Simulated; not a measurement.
# Formation energy and levels of the self-interstitial C_i (6-fold void) in SiC (P6_3mc)

Charge states of C_i (6-fold void) in SiC (P6_3mc), set against the band edges. Model: a cell of 108 host atoms with 1 C put in.

Calculated with an electronic-structure code; place-levels on r2SCAN runs: charge-transition levels and formation energies with image-charge correction and potential alignment at the atomic sites; PAW set soft_1.

**Measured values to reproduce.**

For SiC, 6H (bulk crystal, literature), “Charge spill-out and work function of few-layer graphene on SiC(0001)” (2018, arxiv:1806.04908) quotes earlier work: band gap (indirect gap, experimental literature value) 3.03 eV [Literature value cited in passing in the theory part; temperature and measurement method …].

### 1. Set-up

The cell holds 109 atoms: 54 Si and 55 C. Cell: a = 9.236 Å, b = 9.236 Å, c = 15.108 Å, α = 90.0°, β = 90.0°, γ = 120.0°. It derives from SiC (space group P6_3mc). Nearest the centre at fractional (0.111, 0.222, 0.437): C109 at 0.00 Å, Si5 at 2.01 Å, Si53 at 2.01 Å, Si17 at 2.01 Å, C8 at 2.01 Å, C56 at 2.01 Å, C20 at 2.01 Å, Si74 at 2.37 Å.

Known beforehand: the electronic dielectric constant, (7.09, 7.09, 7.35), and the static one, (10.43, 10.43, 10.95), computed on the host (DFPT, PBEsol, on the r2SCAN cell), and a cell off the functional's own equilibrium shifts the ionic part.

The cell's shortest repeat is 9.2 Å.

### 2. What was run first

A transition level is the Fermi level at which two charge states cost the same, so each charge needs its own total energy, at its own relaxed structure.

Random displacements of about 0.05 Å break the site symmetry at the start, so that the relaxation can reach a distorted minimum if there is one. Forces are taken at one point at (¼, ¼, ¼). The cell holds 3 electrons more than the neutral one, with a uniform background that keeps it neutral on the whole. The electron count is odd, so at least one spin is unpaired; this run locks the moment at 1 μB.

The sampling was tested on the host first: at the k-points planned (1x1x1 shifted 0.25 0.25 0.25) its energy lies -0.041 eV an atom from the dense-mesh value, a large miss, so this sampling is coarse for the host.

One state's input; the others differ in charge, spin, start and seed, and in occupations where the table says so.

qm3_M1.relax/input.yaml

```yaml
crystal:
  lattice:
    - [9.23599493, 0.0, 0.0]
    - [-4.61799746, 7.99860624, 0.0]
    - [0.0, 0.0, 15.1078644]
  atoms:
    - { symbol: Si, position: [0.11111111, 0.22222222, 0.8329854] }
    - { symbol: Si, position: [0.22222222, 0.11111111, 0.3329854] }
[... 2 atom lines left out ...]
    - { symbol: Si, position: [0.0, 0.0, 0.49972248] }
[... 2 atom lines left out ...]
    - { symbol: C, position: [0.0, 0.0, 0.37436694] }
[... 2 atom lines left out ...]
    - { symbol: C, position: [0.22222222, 0.11111111, 0.54152848] }
[... 2 atom lines left out ...]
    - { symbol: Si, position: [0.22222222, 0.44444444, 0.3329854] }
[... 2 atom lines left out ...]
    - { symbol: Si, position: [0.0, 0.33333333, 0.49972248] }
[... 2 atom lines left out ...]
    - { symbol: C, position: [0.0, 0.33333333, 0.37436694] }
[... 2 atom lines left out ...]
    - { symbol: C, position: [0.22222222, 0.44444444, 0.54152848] }
[... 17 atom lines left out ...]
    - { symbol: Si, position: [0.33333333, 0.0, 0.49972248] }
[... 2 atom lines left out ...]
    - { symbol: C, position: [0.33333333, 0.0, 0.37436694] }
[... 8 atom lines left out ...]
    - { symbol: Si, position: [0.33333333, 0.33333333, 0.49972248] }
[... 2 atom lines left out ...]
    - { symbol: C, position: [0.33333333, 0.33333333, 0.37436694] }
[... 8 atom lines left out ...]
    - { symbol: Si, position: [0.33333333, 0.66666667, 0.49972248] }
[... 2 atom lines left out ...]
    - { symbol: C, position: [0.33333333, 0.66666667, 0.37436694] }
[... 5 atom lines left out ...]
    - { symbol: Si, position: [0.88888889, 0.11111111, 0.3329854] }
[... 2 atom lines left out ...]
    - { symbol: Si, position: [0.66666667, 0.0, 0.49972248] }
[... 2 atom lines left out ...]
    - { symbol: C, position: [0.66666667, 0.0, 0.37436694] }
[... 2 atom lines left out ...]
    - { symbol: C, position: [0.88888889, 0.11111111, 0.54152848] }
[... 14 atom lines left out ...]
    - { symbol: Si, position: [0.88888889, 0.77777778, 0.3329854] }
[... 10 atom lines left out ...]
    - { symbol: C, position: [0.111111, 0.222222, 0.437048] }
  host:
    repeats: [3, 3, 1]
    atoms:
      - { symbol: Si, position: [0.33333333, 0.66666667, 0.8329854] }
      - { symbol: Si, position: [0.66666667, 0.33333333, 0.3329854] }
      # ... 10 more atoms of the perfect host
total_charge: -3
basis:
  ecutwfc: 500
  xc_grid: 2
hamiltonian:
  xc: r2scan
  pseudopotentials: { kind: paw, paw: { folder: soft_1 } }
kpoints:
  mp_grid: { grid: [1, 1, 1], shift: [0.25, 0.25, 0.25] }
magnetization:
  spin_polarized: true
  initial_magnetization: 1
  spin_locking: { lock_magnetization: hard }
scf:
  occupations: { method: fixed }
  max_iter: 80
output:
  forces: true
  charged_corrections:
    epsilon: [7.09, 7.09, 7.35]
    static_epsilon: [10.43, 10.43, 10.95]
    defect_position: [0.111111, 0.222222, 0.437048]
relax:
  f_tol: 0.02
  max_steps: 80
  random_displacement: { amplitude: 0.05, seed: 8851 }
checkpoint:
  write: "../qm3_M1.relax.run"
  compress: false
  write_wavefunctions: true
  write_every: 100000
```

Started as:

```
$ dft run input.yaml --threads 4 --pin off --max-ram 15073MiB --backend cpu --events-out ev --progress --plain --runs-dir out
```

Defect states can disperse in a cell of this size, so the energy is taken again at a 2×2×2 shifted mesh, on the relaxed structure.

The run of this state that the levels use, under r2SCAN:

qm3_M1.point/input.yaml

```yaml
crystal:
  checkpoint: "../qm3_M1.relax.run"
  host: checkpoint
total_charge: -3
basis:
  ecutwfc: 500
  xc_grid: 2
hamiltonian:
  xc: r2scan
  pseudopotentials: { kind: paw, paw: { folder: soft_1 } }
kpoints:
  mp_grid: { grid: [2, 2, 2], shift: [0.5, 0.5, 0.5] }
magnetization:
  spin_polarized: true
  initial_magnetization: 1
  spin_locking: { lock_magnetization: hard }
scf:
  occupations: { method: fermi_dirac, width: 0.01 }
  max_iter: 80
output:
  forces: true
  eigenvalues: true
  charged_corrections:
    epsilon: [7.09, 7.09, 7.35]
    static_epsilon: [10.43, 10.43, 10.95]
    defect_position: [0.111111, 0.222222, 0.437048]
  eigenstates: { localisation: true }
  populations: true
  efg: {}
  band_densities: [{ bands: [v1, v1] }, { bands: [c1, c1] }]
  write_density: true
  write_potential: true
  volumetric_format: npy
checkpoint:
  read: "../qm3_M1.relax.run"
  write: "../qm3_M1.point.run"
  compress: false
  write_wavefunctions: false
  write_every: 100000
```

Relaxations under r2SCAN at one point at (¼, ¼, ¼); times on 4 threads of Arm Neoverse V2, shared host:

| charge | moment (μB) | occupations | outcome | steps | largest displacement against the far atoms (Å) | time |
| --- | --- | --- | --- | --- | --- | --- |
| −3 | 1 | fixed | converged | 25 | 1.79 | 24 min |
| −2 | 0 | fixed | converged | 17 | 1.58 | 7.5 min |
| −1 | 1 | fixed | converged | 21 | 1.48 | 23 min |
| 0 | 0 | fixed | converged | 19 | 1.18 | 7.1 min |
| +1 | 1 | fixed | converged | 9 | 0.65 | 10 min |
| −2 | 2 | fixed | converged | 21 | 1.46 | 22 min |
| 0 | 2 | fixed | converged | 18 | 1.66 | 17 min |

Single points under r2SCAN at a 2×2×2 shifted mesh; times on 4 threads of Arm Neoverse V2, shared host:

| charge | moment (μB) | occupations | outcome | time |
| --- | --- | --- | --- | --- |
| −3 | 1 | fermi-dirac | converged | 8.7 min |
| −2 | 0 | fermi-dirac | converged | 3.1 min |
| −1 | 1 | fermi-dirac | converged | 8 min |
| 0 | 0 | fermi-dirac | converged | 3.2 min |
| +1 | 1 | fermi-dirac | converged | 7.1 min |
| −2 | 2 | fermi-dirac | converged | 8.4 min |
| 0 | 2 | fermi-dirac | converged | 8.3 min |

Distances (Å) from C109 to the nearest atoms after relaxation with r2SCAN:

| charge | moment (μB) | 1. | 2. | 3. | 4. | 5. | 6. |
| --- | --- | --- | --- | --- | --- | --- | --- |
| −3 | 1 | C 1.47 | Si 1.70 | Si 1.95 | Si 2.02 | Si 2.05 | C 2.41 |
| −2 | 0 | C 1.43 | Si 1.67 | Si 1.80 | C 2.45 | Si 2.60 | Si 2.61 |
| −2 | 2 | C 1.43 | Si 1.69 | Si 1.81 | Si 2.42 | Si 2.48 | C 2.50 |
| −1 | 1 | C 1.43 | Si 1.69 | Si 1.81 | Si 2.38 | Si 2.45 | C 2.49 |
| 0 | 0 | C 1.36 | Si 1.70 | Si 2.27 | Si 2.28 | C 2.48 | C 2.48 |
| 0 | 2 | C 1.36 | Si 1.76 | Si 1.78 | Si 2.58 | Si 2.58 | C 2.62 |
| +1 | 1 | C 1.60 | C 1.61 | Si 1.95 | Si 2.06 | Si 2.09 | C 2.44 |

(Part 1 of 2 ends here.)

[Logs are printed without paths, hosts, clocks, repeated set-up lines and the standing remarks that a program may print on its own settings, such as how far it seeks lower states.]

[Hosts, paths, dates, database ids (printed as entryN), source tags and the programs' standing remarks are cut or masked in the printed files.]

[Where a table of states has a column of steps, it counts the stored structures, which are thinned; the runs took as many ionic steps or more.]

[A defect's name tells the site on which it was built; relaxed atoms can leave that site.]

[For some hosts the program warned that the k-mesh of the response run may be too coarse for force constants and the static dielectric constant; such warnings are not shown here.]
